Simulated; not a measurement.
## Eu: which magnetic order is lowest

A self-consistent run ends on one state, which hangs on the start. Several orders of Eu are therefore started and their energies compared.

Method: LDA with U = 7.8 eV on Eu f; plane-wave spin-polarised DFT, collinear, default PAW files, self-consistent single point.

Report form: the programs' logs are mostly left out.

The database entry behind the starting cell differs from later determinations by our own check (about 0.5 % long), so it need not match the best structure at ambient conditions.

**1. The starting structure**

It takes space group Im-3m (No. 229, cubic). Conventional cell: a = 4.606 Å, b = 4.606 Å, c = 4.606 Å, α = 90.00°, β = 90.00°, γ = 90.00°. Nearest to Eu lie 8 Eu at 3.99 Å.

Structure file:

```cif
data_structure
_symmetry_space_group_name_H-M 'P 1'
_symmetry_Int_Tables_number 1
_cell_length_a 3.9889
_cell_length_b 3.9889
_cell_length_c 3.9889
_cell_angle_alpha 109.471
_cell_angle_beta 109.471
_cell_angle_gamma 109.471
_cell_volume 48.86
loop_
_atom_site_label
_atom_site_type_symbol
_atom_site_fract_x
_atom_site_fract_y
_atom_site_fract_z
_atom_site_occupancy
Eu1 Eu 0.00000 0.00000 0.00000 1
```

**2. Run 1 (ferro +)**

The first start has every moment pointing the same way.

input.yaml reads:

```yaml
crystal:
  lattice:
    - [-2.303, 2.303, 2.303]
    - [2.303, -2.303, 2.303]
    - [2.303, 2.303, -2.303]
  atoms:
    - { symbol: Eu, position: [0.0, 0.0, 0.0], spin: 7.0 }
magnetization:
  spin_polarized: true
kpoints:
  mp_grid: { grid: [11, 11, 11] }
hamiltonian:
  xc: lda
  hubbard: { sites: [{ species: Eu, l: f, u_eff: 7.8 }] }
scf:
  occupations: { method: fermi_dirac, width: 0.1 }
checkpoint:
  write: ground.run
  compress: false
  write_wavefunctions: false
  write_every: 100000
```

Started as:

```sh
> dft run input.yaml --threads 4 --pin off --max-ram 8192MiB --backend cpu --events-out ev --progress --plain --runs-dir out
```

It took 5 s on 4 threads of Arm Neoverse V1, shared host; peak memory 0.42 GiB.

Site moment by atom:

```
atom  site moment (μB)
 Eu1              7.15
```

The run ends ferromagnetic, with moments up to 7.15 μB.

**3. Run 2 (antiferro q=(1/2,1/2,1/2) +−)**

Wavevectors q are in fractions of the reciprocal vectors of the first cell as typed.

Now an order with opposed moments, at the same cutoff and smearing.

This order needs a doubled cell of 2 atoms.

input.yaml, the sections that differ from step 2:

```yaml
crystal:
  lattice:
    - [-4.606, 4.606, 4.606]
    - [0.0, 0.0, 4.606]
    - [0.0, 4.606, 0.0]
  atoms:
    - { symbol: Eu, position: [0.0, 0.0, 0.0], spin: 7.0 }
    - { symbol: Eu, position: [0.5, 0.0, 0.0], spin: -7.0 }
# magnetization, kpoints, hamiltonian, scf, checkpoint: as in step 2
```

It took 16 s on 4 threads; peak memory 0.69 GiB.

Site moment by atom:

```csv
atom,site moment (μB)
Eu1,7.04
Eu2,-7.04
```

The run ends antiferromagnetic, with moments up to 7.04 μB, 22.0 meV an atom above the first run in free energy.

**4. Order 3, typed as antiferro q=(0,0,1/2) +−**

A self-consistent run from these starting moments shows which magnetic state they lead to.

The cell is doubled to 2 atoms to hold this order.

This run holds the same structure in another cell (a 7.978 → 3.989 Å, b 4.606 → 3.989 Å, c 4.606 → 7.978 Å, α 90.0 → 109.5°, β 54.7 → 109.5°, γ 54.7 → 109.5°).

input.yaml, the sections that differ from step 3:

```yaml
crystal:
  lattice:
    - [-2.303, 2.303, 2.303]
    - [2.303, -2.303, 2.303]
    - [4.606, 4.606, -4.606]
  atoms:
    - { symbol: Eu, position: [0.0, 0.0, 0.0], spin: 7.0 }
    - { symbol: Eu, position: [0.0, 0.0, 0.5], spin: -7.0 }
# magnetization, kpoints, hamiltonian, scf, checkpoint: as in step 3
```

It took 53 s on 4 threads; peak memory 1.3 GiB.

Site moment by atom:

```
atom  site moment (μB)
 Eu1              7.09
 Eu2             -7.09
```

The run ends antiferromagnetic, with moments up to 7.09 μB, 9.49 meV an atom above the first run in free energy.

**5. The states side by side**

Lowest of the starts tried; no proof of the ground state. Ranking, by row:

| typed order | final state | order kept | energy over the lowest (meV an atom) | energy (meV a magnetic atom) | largest moment (μB) | net moment (μB a cell) | atoms |
| --- | --- | --- | --- | --- | --- | --- | --- |
| ferro + | ferromagnetic | yes | 0 | 0 | 7.148 | 7.355 | 1 |
| antiferro q=(0,0,1/2) +- | antiferromagnetic | yes | 9.491 | 9.491 | 7.091 | 0 | 2 |
| antiferro q=(1/2,1/2,1/2) +- | antiferromagnetic | yes | 22.04 | 22.04 | 7.036 | 0 | 2 |

**6. Do the couplings give these energies?**

Couplings from a run on the lowest state (constrained moments), the nearest shells, then any above a tenth of the largest J:

| pair | distance (Å) | mean J (meV) | range within the shell (meV) |
| --- | --- | --- | --- |
| Eu–Eu | 3.99 | 2.54 | 0 |
| Eu–Eu | 4.61 | 1.16 | 0 |
| Eu–Eu | 6.51 | -0.554 | 0 |
| Eu–Eu | 7.64 | -0.219 | 0 |
| Eu–Eu | 7.98 | -0.460 | 0 |
| Eu–Eu | 9.21 | -0.00302 | 0 |
| Eu–Eu | 10.04 | -0.142 | 0 |
| Eu–Eu | 10.30 | -0.0453 | 0 |

With E = −Σ J e·e over ordered pairs, summed pair by pair out to 11.28 Å, the orders cost (meV a magnetic atom):

```
                 typed order  self-consistent  from the couplings
                     ferro +              0.0                 0.0
    antiferro q=(0,0,1/2) +-              9.5                10.0
antiferro q=(1/2,1/2,1/2) +-             22.0                23.4
```

**7. What came out**

```yaml
lowest_state_found: ferromagnetic (typed ferro +)
largest_site_moment_in_that_state: 7.15 μB
net_moment_a_cell_in_that_state: 7.35 μB
next_state: antiferromagnetic, 9.49 meV a magnetic atom higher
```

Of the runs that finished, the ferromagnetic state from the start «ferro +» lies lowest, with moments up to 7.15 μB, 9.5 meV a magnetic atom below the next, an antiferromagnetic state. The moments on Eu change by no more than 2 % between the orders, so they keep their size. A coupling run on the lowest state with moments reads a negative rotation (-12 meV a cell at q = (0.14, 0.14, -0.14) of its cell, a point of a coarse mesh), so another order, collinear or not, may lie lower; for orders in the ranking the self-consistent energies outweigh this reading. The couplings rank the orders as the self-consistent runs do; the largest miss is 1.35 meV, on an order at 22.0 meV. These are free energies at a smearing of 0.1 eV; extrapolated to zero width the step to the next state is 5.09 meV a magnetic atom.

To bear in mind: The k meshes of the cells are not all equivalent, which blurs small differences. Only free energies at a smearing of 0.1 eV are compared; with states at the Fermi level the differences shift at zero width. Only 3 distinct end states were reached, which is no proof of the ground state: further patterns and wavevectors are not in the ranking. The cell is a database entry; whether it is the phase that this substance takes at low temperature was not checked, so the results belong to this structure alone. The 4f shell is half filled, so it carries no orbital moment to first order.

[Logs and program files are shortened in this print: banners, set-up blocks, solver, clock and traceback lines can be left out without a mark of their own.]

[Logs are printed without paths, hosts, clocks, repeated set-up lines and the standing remarks that a program may print on its own settings, such as how far it seeks lower states.]

[Hosts, paths, dates, database ids (printed as entryN), source tags and the programs' standing remarks are cut or masked in the printed files.]

[Where a cell is said to come from a database of computed structures, the database is the Materials Project.]
